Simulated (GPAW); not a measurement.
# CaSi2 (R-3m): the Si K absorption edge, part 2 of 3

What does one-electron theory with a core hole give for the Si K edge of CaSi2 (R-3m)?

GPAW 26.7.0; X-ray absorption from dipole matrix elements to empty bands, plane-wave PAW LDA.

So far. Step 2 (The field without a hole): The mesh shows no gap, so the system is treated as a metal and the core electron is put at the Fermi level (neutral cell). Step 3 (Spectrum without a core hole, Si atom 2): Main maxima below 24 eV (height): 2.3 eV (0.91), 6.2 eV (1.38), 7.7 eV (1.40), 14.9 eV (1.04) and 18.1 eV (1.04). A K edge sees empty p states on the absorber.

**5. Spectrum with XCH, Si atom 2**

The holes are 6.9 Å apart. In GPAW the data set carries the hole's charge, so charge=0 means a charged cell and charge=-1 a neutral one. The excited electron is kept in the cell, where it fills the lowest empty states and screens the hole. After the field has converged, empty bands are computed with the density fixed and the dipole matrix elements are summed.

The input, xas.py:

```python
import numpy as np
from ase import Atoms
from ase.parallel import parprint, paropen
from gpaw import GPAW, PW, FermiDirac, Mixer, MixerDif, setup_paths
from gpaw.test import gen
setup_paths.insert(0, '.')
gen('Si', name='fch1s', xcname='LDA', corehole=(1, 0, 1), write_xml=True)
from gpaw.mpi import world
world.barrier()

atoms = Atoms('Ca4Si8',
    cell=[[0, -4.43204258, -5.27851329],
     [3.83826147, 2.21602129, -5.27851329],
     [3.83826147, -2.21602129, 5.27851329]],
    scaled_positions=[[0, 0, 0],
     [0.5, 0.5, 0],
     [0.5, 0, 0.5],
     [0, 0.5, 0.5],
     [0.80316045, 0.80316045, 0.19683955],
     [0.30316045, 0.30316045, 0.19683955],
     [0.30316045, 0.80316045, 0.69683955],
     [0.80316045, 0.30316045, 0.69683955],
     [0.19683955, 0.19683955, 0.80316045],
     [0.69683955, 0.69683955, 0.80316045],
     [0.69683955, 0.19683955, 0.30316045],
     [0.19683955, 0.69683955, 0.30316045]],
    pbc=True)
atoms.calc = calc = GPAW(legacy_gpaw=True, mode=PW(430), xc='LDA', setups={4: 'fch1s'},
    kpts={'size': (3, 3, 3), 'gamma': True}, occupations=FermiDirac(0.1),
    charge=-1, mixer=Mixer(0.1, 5, 50), maxiter=150,
    convergence={'density': 0.0001}, txt='scf.txt')
energy = atoms.get_potential_energy() + calc.get_reference_energy()
ef = calc.get_fermi_level()
out = dict(energy=energy, fermi=ef, forces=atoms.get_forces().tolist())
parprint(f'all-electron energy {energy:.4f} eV, Fermi level {ef:.4f} eV')
ev = np.array([[calc.get_eigenvalues(k, s) for k in range(len(calc.get_ibz_k_points()))] for s in range(calc.get_number_of_spins())])
out['homo'], out['lumo'], out['counts'] = ev[ev < ef].max(), ev[ev > ef].min(), sorted(set((ev < ef).sum((0, 2)).tolist()))
out['filled'] = (ev[:, 0] < ef).sum(1).tolist()

from ase.units import Ha
from gpaw.xas import dipole_matrix_elements
nb = int(calc.get_number_of_electrons() / 2) + 163
top, nb = nb, nb + 8 + nb // 12
nscf = calc.fixed_density(kpts={'size': (4, 4, 4), 'gamma': True}, nbands=nb,
    convergence={'bands': top, 'eigenstates': 1e-5}, maxiter=60, txt='nscf.txt')
cell = atoms.cell.array
ops = [cell.T @ U.T @ np.linalg.inv(cell.T) for U in nscf.wfs.kd.symmetry.op_scc]
E = np.arange(-6, 34, 0.1)
fwhm = np.interp(E, [4, 25], [0.9, 3.5])
Y, X, zero, highest = 0, 0, 1e9, 1e9
for spin in range(nscf.get_number_of_spins()):
    wfs = nscf.wfs
    A = dipole_matrix_elements(wfs.setups[4])
    eps = np.zeros((wfs.kd.nibzkpts, nb))
    d = np.zeros((3, A.shape[1], wfs.kd.nibzkpts, nb), complex)
    for kpt in wfs.kpt_u:
        if kpt.s == spin and 4 in kpt.P_ani:
            eps[kpt.k] = kpt.eps_n * Ha
            d[:, :, kpt.k] = (kpt.weight * wfs.nspins / 2) ** 0.5 * np.inner(A, kpt.P_ani[4])
    world.sum(eps)
    world.sum(d)
    T = np.einsum('amkn,bmkn->abkn', d, d.conj()).real
    T = sum(np.einsum('ai,ijkn,bj->abkn', R, T, R) for R in ops) / len(ops)
    empty = eps > ef
    zero, highest = min(zero, eps[empty].min()), min(highest, eps[:, top - 1].min())
    lines = [(eps, T, empty)] if spin == 0 else lines + [(eps, T, empty)]
for eps, T, empty in lines:
    f = np.einsum('aakn->akn', T).reshape(3, -1)
    x = eps.ravel() - zero
    w = np.interp(x, E, fwhm) / 2.35482
    g = np.exp(-0.5 * ((E[:, None] - x) / w) ** 2) / (w * (2 * np.pi) ** 0.5)
    Y = Y + (f * empty.ravel()) @ g.T
    X = X + (f * ~empty.ravel()) @ g.T
out.update(E=E.round(2).tolist(), xas=Y.tolist(), xes=X.tolist(), zero=zero, valid=highest - zero, nk=len(eps), nb=nb)
for i in range(0, len(E), 10):
    parprint(f'{E[i]:7.2f}', *(f'{v:10.3e}' for v in Y[:, i]))
import json
with paropen('out.json', 'w') as f:
    json.dump(out, f)
```

Run with:

```
OMP_NUM_THREADS=1 mpirun -n 4 gpaw python xas.py
```

Numbers of over 12 decimals in the logs are rounded to 6 here.

Output:

```text
Input parameters:
  charge: -1
  convergence: {density: 0.0001}
  kpts: {gamma: True,
         size: (3, 3, 3)}
  maxiter: 150
  mixer: {backend: pulay,
          beta: 0.1,
          method: separate,
          nmaxold: 5,
          weight: 50}
  mode: {ecut: 430.0,
         name: pw}
  occupations: {fixmagmom: False,
                name: fermi-dirac,
                width: 0.1}
  setups: {4: fch1s}

Initialize ...

[... PAW data sets ...]

Reference energy: -134881.765405  # eV

Spin-paired calculation

[... convergence settings ...]
Symmetries present (total): 2
  [... symmetry matrices ...]

27 k-points: 3 x 3 x 3 Monkhorst-Pack grid
10 k-points in the irreducible part of the Brillouin zone
       k-points in crystal coordinates                weights
   0:     0.00000000    0.00000000    0.00000000          1/27
   1:     0.00000000    0.33333333   -0.33333333          2/27
   2:     0.00000000    0.33333333    0.00000000          4/27
   3:     0.00000000    0.33333333    0.33333333          2/27
   4:     0.33333333   -0.33333333    0.33333333          2/27
   5:     0.33333333    0.00000000    0.00000000          2/27
   6:     0.33333333    0.00000000    0.33333333          4/27
   7:     0.33333333    0.33333333   -0.33333333          2/27
   8:     0.33333333    0.33333333    0.00000000          4/27
   9:     0.33333333    0.33333333    0.33333333          4/27

Wave functions: Plane wave expansion
  Cutoff energy: 430.000 eV
  Number of coefficients (min, max): 5421, 5477
  Pulay-stress correction: 0.000000 eV/Ang^3 (de/decut=0.000000)
  Using FFTW library
  Wavefunction extrapolation:
    Improved wavefunction reuse through dual PAW basis

Occupation numbers: Fermi-Dirac:
  width: 0.1000  # eV

Eigensolver
   Davidson(niter=2)

Densities:
  Coarse grid: 35*35*35 grid
  Fine grid: 70*70*70 grid
  Total Charge: 0.000000

Density mixing:
  Method: separate
  Backend: pulay
  Linear mixing parameter: 0.1
  old densities: 5
  Width of damping distribution: 1.1
  Damping of long wavelength oscillations: 50

[... Hamiltonian set-up ...]
Number of atoms: 12
Number of atomic orbitals: 52
Number of bands in calculation: 48
Number of valence electrons: 73
Bands to converge: occupied

... initialized

Initializing position-dependent things.

Density initialized from atomic densities
Creating initial wave functions:
  48 bands from LCAO basis set

                  Si
          Ca       Ca

            Ca

              Si   Si  Si

            Si   Si   Si

              Ca

                  Si

Atomic positions and initial magnetic moments

Positions:
   0 Ca     0.000000    0.000000    0.000000    ( 0.0000,  0.0000,  0.0000)
   1 Ca     1.919131   -1.108011   -5.278513    ( 0.0000,  0.0000,  0.0000)
   2 Ca     1.919131   -3.324032    0.000000    ( 0.0000,  0.0000,  0.0000)
   3 Ca     3.838261    0.000000    0.000000    ( 0.0000,  0.0000,  0.0000)
   4 Si     3.838261   -2.216021   -7.439966    ( 0.0000,  0.0000,  0.0000)
   5 Si     1.919131   -1.108011   -2.161453    ( 0.0000,  0.0000,  0.0000)
   6 Si     5.757392   -1.108011   -2.161453    ( 0.0000,  0.0000,  0.0000)
   7 Si     3.838261   -4.432043   -2.161453    ( 0.0000,  0.0000,  0.0000)
   8 Si     3.838261   -2.216021    2.161453    ( 0.0000,  0.0000,  0.0000)
   9 Si     5.757392   -3.324032   -3.117061    ( 0.0000,  0.0000,  0.0000)
  10 Si     1.919131   -3.324032   -3.117061    ( 0.0000,  0.0000,  0.0000)
  11 Si     3.838261   -0.000000   -3.117061    ( 0.0000,  0.0000,  0.0000)

Unit cell:
           periodic     x           y           z      points  spacing
  1. axis:    yes    0.000000   -4.432043   -5.278513    35     0.1751
  2. axis:    yes    3.838261    2.216021   -5.278513    35     0.1751
  3. axis:    yes    3.838261   -2.216021    5.278513    35     0.1751

  Lengths:   6.892438   6.892438   6.892438
  Angles:  112.319385 112.319385  67.680615

Effective grid spacing dv^(1/3) = 0.1845

iter:   1   -75.601547
iter:   2   -73.656521   -0.66  -0.97
iter:   3   -72.338078   -0.93  -1.07
iter:   4   -72.344730   -1.47  -1.23
iter:   5   -72.372577c  -2.16  -1.46
iter:   6   -72.348759c  -2.99  -2.05
iter:   7   -72.339953c  -3.57  -2.28
iter:   8   -72.340328c  -3.45  -2.47
iter:   9   -72.336589c  -4.19  -2.61
iter:  10   -72.336514c  -5.41  -3.02
iter:  11   -72.336661c  -5.43  -3.13
iter:  12   -72.336494c  -5.91  -3.31
iter:  13   -72.336519c  -6.14  -3.43
iter:  14   -72.336500c  -6.47  -3.63
iter:  15   -72.336485c  -6.89  -3.79
iter:  16   -72.336506c  -7.14  -4.10c
iter:  17   -72.336502c  -7.38  -4.32c
iter:  18   -72.336501c  -8.42c -4.67c

Converged after 18 iterations.

Dipole moment: (-0.000000, -0.000000, 0.404026) |e|*Ang

Energy contributions relative to reference atoms: (reference = -134881.765405)

Kinetic:        +56.788551
Potential:      -42.496523
External:        +0.000000
XC:             -83.960407
Entropy (-ST):   -0.169416
Local:           -2.583414
SIC:             +0.000000
--------------------------
Free energy:    -72.421209
Extrapolated:   -72.336501

Showing only first 2 kpts
 Kpt  Band  Eigenvalues  Occupancy
  0    34      4.39437    1.99999
  0    35      4.39437    1.99999
  0    36      5.24585    1.97172
  0    37      5.54467    1.55682

  1    34      4.40051    1.99999
  1    35      4.59699    1.99996
  1    36      5.87097    0.23703
[...]
Fermi level: 5.67032

No gap
No difference between direct/indirect transitions

Forces in eV/Ang:
  0 Ca    0.00000   -0.00000    0.05761
  1 Ca   -0.00372    0.00215   -0.03339
  2 Ca    0.00372    0.00215   -0.03339
  3 Ca    0.00000   -0.00430   -0.03339
  4 Si    0.00000    0.00000   -0.12388
  5 Si   -0.07635    0.04408    0.08733
  6 Si    0.07635    0.04408    0.08733
  7 Si    0.00000   -0.08817    0.08733
  8 Si    0.00000    0.00000   -0.01209
  9 Si   -0.02835    0.01637   -0.02785
 10 Si    0.02835    0.01637   -0.02785
 11 Si    0.00000   -0.03274   -0.02785
Scalar-relativistic atomic LDA calculation for Si (Silicon, Z=14)
Core hole in 1s state (1s occupation: 1.0)
450 radial gridpoints.
|------------------------------------------------|
|------------------------------------------------|
[... the atom generator's iteration count ...]

Energy contributions:
-------------------------
Kinetic:     +220.780583
XC:           -16.024777
Potential:   -425.439960
-------------------------
Total:       -220.684154

state      eigenvalue         ekin         rmax
-----------------------------------------------
1s^1.0 :   -70.908741    95.421565        0.072
2s^2.0 :    -6.456485    14.802915        0.434
2p^6.0 :    -4.992185    14.606350        0.356
3s^2.0 :    -0.832237     2.282916        1.576
3p^2.0 :    -0.531202     1.774628        1.742
-----------------------------------------------
(units: Bohr and Hartree)

Generating PAW setup
Kinetic energy of the core from tauc = 213.098295270902
Cutoffs:
rc(s)=2.000
rc(p)=2.000
rc(d)=2.000
rc(vbar)=1.800
rc(comp)=2.000
rc(nct)=2.000

Kinetic energy of the core states: 212.665494
Charge: 1.0
Core electrons: 9.0
Valence electrons: 4.0
Pseudo-core charge: 0.076274
Shape function alpha=2.500
Pseudo-electron charge 4.459138
state    eigenvalue         norm
--------------------------------
3s(2) :    -0.832237     1.189334
*s    :     0.167763
3p(2) :    -0.531202     1.002098
*p    :     0.468798
*d    :     0.000000
--------------------------------

Diagonalizing with gridspacing h=0.050

state   all-electron     PAW
-------------------------------
3s:      -0.832237    -0.832487
3p:      -0.531202    -0.531501
*d:                   -0.147046
*f:                   -0.019078
-------------------------------
all-electron energy -134954.1019 eV, Fermi level 5.6703 eV
[...]
31.00  3.250e-06  3.251e-06  3.233e-06
  32.00  3.097e-06  3.100e-06  3.180e-06
  33.00  2.935e-06  2.938e-06  3.108e-06
```

It took 3.3 min on 4 MPI ranks of Arm Neoverse V2, shared host; peak memory 0.47 GiB; 13 min of CPU time.

The Si K spectrum, Si atom 2, excited-electron core hole (neutral cell) (energy from the lowest empty level; intensity scaled to a mean of 1 over the first 20 eV; polarised curves are means over the symmetry-equivalent atoms):

```csv
E (eV),isotropic,ε ⊥ c,ε ∥ c
-2.0,0.00,0.00,0.00
-1.4,0.00,0.00,0.00
-0.8,0.02,0.02,0.02
-0.2,0.29,0.31,0.23
0.4,0.73,0.85,0.48
1.0,0.86,1.04,0.51
1.6,1.14,1.43,0.57
2.2,1.16,1.47,0.55
2.8,1.07,1.36,0.50
3.4,1.20,1.42,0.75
4.0,1.59,1.56,1.66
4.6,1.61,1.35,2.14
5.2,1.47,1.15,2.10
5.8,1.42,1.08,2.09
6.4,1.32,1.11,1.72
7.0,1.22,1.17,1.31
7.6,1.04,1.06,1.00
8.2,0.92,0.93,0.91
8.8,0.93,0.93,0.95
9.4,0.97,1.01,0.88
10.0,0.97,1.09,0.74
10.6,0.92,1.06,0.63
11.2,0.83,0.96,0.57
11.8,0.76,0.87,0.55
12.4,0.75,0.84,0.59
13.0,0.80,0.87,0.67
13.6,0.88,0.94,0.76
14.2,0.91,0.95,0.81
14.8,0.87,0.90,0.82
15.4,0.83,0.84,0.81
16.0,0.85,0.88,0.79
16.6,0.90,0.97,0.76
17.2,0.92,1.01,0.74
17.8,0.89,0.97,0.74
18.4,0.83,0.86,0.77
19.0,0.77,0.75,0.82
19.6,0.75,0.68,0.88
20.2,0.75,0.67,0.93
20.8,0.77,0.67,0.97
21.4,0.78,0.68,0.99
22.0,0.79,0.69,0.98
22.6,0.78,0.70,0.95
23.2,0.77,0.70,0.90
23.8,0.76,0.72,0.86
24.4,0.77,0.75,0.82
25.0,0.79,0.79,0.80
25.6,0.81,0.82,0.79
26.2,0.81,0.83,0.78
26.8,0.79,0.81,0.76
27.4,0.75,0.77,0.73
28.0,0.71,0.72,0.69
28.6,0.67,0.68,0.65
```

Main maxima below 24 eV (height): 1.9 eV (1.18), 4.3 eV (1.65), 9.7 eV (0.98), 14.1 eV (0.91) and 17.2 eV (0.92). 

The total-energy difference is 1843.12 eV. One term is added: -14.86 eV, since the hole is spin-paired here and a spin-polarised one costs that much less in the free atom (computed apart). The photon energy is then 1828.26 eV. The tabulated edge of the element is 1839 eV. The functional leaves an error in such absolute values: in the free atom LDA prices this hole 7.8 eV below PBE (computed apart), and PBE is itself good to a few eV.

**6. Spectrum with FCH, Si atom 2**

The holes are 6.9 Å apart. In GPAW the data set carries the hole's charge, so charge=0 means a charged cell and charge=-1 a neutral one. The excited electron is left out and a uniform background balances the charge. After the field has converged, empty bands are computed with the density fixed and the dipole matrix elements are summed.

Changed against the first core-hole run: core hole to FCH.

xas.py, as its differences from that of step 5:

```diff
@@ -29,3 +29,3 @@
     kpts={'size': (3, 3, 3), 'gamma': True}, occupations=FermiDirac(0.1),
-    charge=-1, mixer=Mixer(0.1, 5, 50), maxiter=150,
+    charge=0, mixer=Mixer(0.1, 5, 50), maxiter=150,
     convergence={'density': 0.0001}, txt='scf.txt')
```

Output:

```text
Input parameters:
  convergence: {density: 0.0001}
  kpts: {gamma: True,
         size: (3, 3, 3)}
  maxiter: 150
  mixer: {backend: pulay,
          beta: 0.1,
          method: separate,
          nmaxold: 5,
          weight: 50}
  mode: {ecut: 430.0,
         name: pw}
  occupations: {fixmagmom: False,
                name: fermi-dirac,
                width: 0.1}
  setups: {4: fch1s}

Initialize ...

[...]
*p    :     0.468798
*d    :     0.000000
--------------------------------

Diagonalizing with gridspacing h=0.050

state   all-electron     PAW
-------------------------------
3s:      -0.832237    -0.832487
3p:      -0.531202    -0.531501
*d:                   -0.147046
*f:                   -0.019078
-------------------------------
all-electron energy -134959.7306 eV, Fermi level 5.4945 eV
[...]
32.00  3.121e-06  3.121e-06  3.180e-06
  33.00  2.944e-06  2.946e-06  3.085e-06
[key lines of the parts left out:]
Converged after 16 iterations.
Dipole moment: (0.000000, -0.000000, 0.299661) |e|*Ang
Free energy:    -78.014894
Fermi level: 5.49448
```

Run time: 3.1 min. Hardware: 4 MPI ranks; peak memory 0.47 GiB.

```csv
E (eV),first run,this run
-2.0,0.00,0.00
-1.0,0.00,0.00
0.0,0.46,0.40
1.0,0.86,0.80
2.0,1.18,1.19
3.0,1.09,1.08
4.0,1.59,1.50
5.0,1.51,1.58
6.0,1.39,1.39
7.0,1.22,1.24
8.0,0.94,0.98
9.0,0.95,0.93
10.0,0.97,0.98
11.0,0.86,0.89
12.0,0.75,0.77
13.0,0.80,0.78
14.0,0.90,0.89
15.0,0.86,0.87
16.0,0.85,0.84
17.0,0.92,0.91
18.0,0.87,0.89
19.0,0.77,0.79
20.0,0.75,0.75
21.0,0.78,0.77
22.0,0.79,0.79
23.0,0.77,0.78
24.0,0.77,0.76
25.0,0.79,0.78
26.0,0.81,0.81
27.0,0.78,0.79
28.0,0.71,0.72
```

Against the first run the r.m.s. difference is 3 %. The highest intensity below 16 eV goes from 4.3 eV (1.65) to 4.5 eV (1.67).

The photon energy of the zero moves by -0.10 eV.

**7. Spectrum with HCH, Si atom 2**

The holes are 6.9 Å apart. The data set carries half a charge, which charge=0 leaves uncompensated but for the background. Half a hole is Slater's transition state, a compromise that weakens the attraction. After the field has converged, empty bands are computed with the density fixed and the dipole matrix elements are summed.

Changed against the first core-hole run: core hole from full to half.

xas.py, as its differences from that of step 6:

```diff
@@ -6,3 +6,3 @@
 setup_paths.insert(0, '.')
-gen('Si', name='fch1s', xcname='LDA', corehole=(1, 0, 1), write_xml=True)
+gen('Si', name='hch1s', xcname='LDA', corehole=(1, 0, 0.5), write_xml=True)
 from gpaw.mpi import world
@@ -27,3 +27,3 @@
     pbc=True)
-atoms.calc = calc = GPAW(legacy_gpaw=True, mode=PW(430), xc='LDA', setups={4: 'fch1s'},
+atoms.calc = calc = GPAW(legacy_gpaw=True, mode=PW(430), xc='LDA', setups={4: 'hch1s'},
     kpts={'size': (3, 3, 3), 'gamma': True}, occupations=FermiDirac(0.1),
```

Output:

```text
Input parameters:
  convergence: {density: 0.0001}
  kpts: {gamma: True,
         size: (3, 3, 3)}
  maxiter: 150
  mixer: {backend: pulay,
          beta: 0.1,
          method: separate,
          nmaxold: 5,
          weight: 50}
  mode: {ecut: 430.0,
         name: pw}
  occupations: {fixmagmom: False,
                name: fermi-dirac,
                width: 0.1}
  setups: {4: hch1s}

Initialize ...

[...]
*p    :     0.676016
*d    :     0.000000
--------------------------------

Diagonalizing with gridspacing h=0.050

state   all-electron     PAW
-------------------------------
3s:      -0.600283    -0.600483
3p:      -0.323984    -0.324186
*d:                   -0.034178
*f:                    0.028077
-------------------------------
all-electron energy -135896.1352 eV, Fermi level 5.5468 eV
[...]
32.00  3.390e-06  3.385e-06  3.453e-06
  33.00  3.161e-06  3.147e-06  3.309e-06
[key lines of the parts left out:]
Converged after 18 iterations.
Dipole moment: (-0.000000, -0.000000, 0.128162) |e|*Ang
Free energy:    -68.691464
Fermi level: 5.54680
```

It took 3.1 min on 4 MPI ranks; peak memory 0.47 GiB; 13 min of CPU time.

```csv
E (eV),first run,this run
-2.0,0.00,0.00
-1.0,0.00,0.00
0.0,0.46,0.24
1.0,0.86,0.63
2.0,1.18,1.05
3.0,1.09,0.92
4.0,1.59,1.23
5.0,1.51,1.48
6.0,1.39,1.44
7.0,1.22,1.35
8.0,0.94,1.17
9.0,0.95,0.98
10.0,0.97,1.00
11.0,0.86,0.98
12.0,0.75,0.86
13.0,0.80,0.80
14.0,0.90,0.93
15.0,0.86,0.94
16.0,0.85,0.87
17.0,0.92,0.93
18.0,0.87,0.96
19.0,0.77,0.87
20.0,0.75,0.80
21.0,0.78,0.81
22.0,0.79,0.83
23.0,0.77,0.82
24.0,0.77,0.81
25.0,0.79,0.83
26.0,0.81,0.87
27.0,0.78,0.87
28.0,0.71,0.80
```

The scaled spectrum changes by 13 % r.m.s. A shift of +0.6 eV leaves 8 %. The highest intensity below 16 eV goes from 4.3 eV (1.65) to 5.0 eV (1.48).

**8. Reference energy of the supercell**

The cell and mesh change for the next run, so it gets a reference energy of its own.

The input, scf.py:

```python
import numpy as np
from ase import Atoms
from ase.parallel import parprint, paropen
from gpaw import GPAW, PW, FermiDirac, Mixer, MixerDif, setup_paths
from gpaw.test import gen
setup_paths.insert(0, '.')
gen('Si', name='nch1s', xcname='LDA', corehole=(1, 0, 0), write_xml=True)
from gpaw.mpi import world
world.barrier()

atoms = Atoms('Ca2Si4',
    cell=[[-1.91913073, 3.32403194, 0],
     [1.91913073, 3.32403194, 0],
     [0, -2.21602129, -10.55702658]],
    scaled_positions=[[0, 0, 0],
     [0.5, 0.5, 0.5],
     [0.90158023, 0.90158023, 0.70474068],
     [0.40158023, 0.40158023, 0.20474068],
     [0.59841977, 0.59841977, 0.79525932],
     [0.09841978, 0.09841978, 0.29525932]],
    pbc=True)
atoms.calc = calc = GPAW(legacy_gpaw=True, mode=PW(430), xc='LDA', setups={2: 'nch1s'},
    kpts={'size': (6, 6, 6), 'gamma': True}, occupations=FermiDirac(0.1),
    charge=0, mixer=Mixer(0.1, 5, 50), maxiter=150,
    convergence={'density': 0.0001}, txt='scf.txt')
energy = atoms.get_potential_energy() + calc.get_reference_energy()
ef = calc.get_fermi_level()
out = dict(energy=energy, fermi=ef, forces=atoms.get_forces().tolist())
parprint(f'all-electron energy {energy:.4f} eV, Fermi level {ef:.4f} eV')
ev = np.array([[calc.get_eigenvalues(k, s) for k in range(len(calc.get_ibz_k_points()))] for s in range(calc.get_number_of_spins())])
out['homo'], out['lumo'], out['counts'] = ev[ev < ef].max(), ev[ev > ef].min(), sorted(set((ev < ef).sum((0, 2)).tolist()))
out['filled'] = (ev[:, 0] < ef).sum(1).tolist()
import json
with paropen('out.json', 'w') as f:
    json.dump(out, f)
```

Run with:

```
OMP_NUM_THREADS=1 mpirun -n 4 gpaw python scf.py
```

Output:

```text
Input parameters:
  convergence: {density: 0.0001}
  kpts: {gamma: True,
         size: (6, 6, 6)}
  maxiter: 150
  mixer: {backend: pulay,
          beta: 0.1,
          method: separate,
          nmaxold: 5,
          weight: 50}
  mode: {ecut: 430.0,
         name: pw}
  occupations: {fixmagmom: False,
                name: fermi-dirac,
                width: 0.1}
  setups: {2: nch1s}

Initialize ...

[...]
--------------------------------
3s(2) :    -0.399754     1.114161
*s    :     0.600246
3p(2) :    -0.152955     1.005401
*p    :     0.847045
*d    :     0.000000
--------------------------------

Diagonalizing with gridspacing h=0.050

state   all-electron     PAW
-------------------------------
3s:      -0.399754    -0.399911
3p:      -0.152955    -0.153089
*d:                    0.032715
*f:                    0.069217
-------------------------------
all-electron energy -68398.5990 eV, Fermi level 5.5127 eV
[key lines of the parts left out:]
Converged after 13 iterations.
Dipole moment: (-0.000000, -0.000000, -0.000000) |e|*Ang
Free energy:    -30.949000
Fermi level: 5.51268
```

It took 17 s on 4 MPI ranks; peak memory 0.22 GiB.

(Continued in part 3 of 3.)

[Banner, clock and machine lines of the logs are left out without a mark of their own.]

[Logs are printed without paths, hosts, clocks, repeated set-up lines and the standing remarks that a program may print on its own settings, such as how far it seeks lower states.]

[Hosts, paths, dates, database ids (printed as entryN), source tags and the programs' standing remarks are cut or masked in the printed files.]

[Lists of maxima count a maximum above −3 eV only where it reaches 4 % of the highest in the window and stands out from its surroundings by 2 % of it (1.5 % where it reaches 55 %); shoulders and weaker maxima are passed over, and of the rest the first, up to two pre-edge ones and the few strongest are named.]
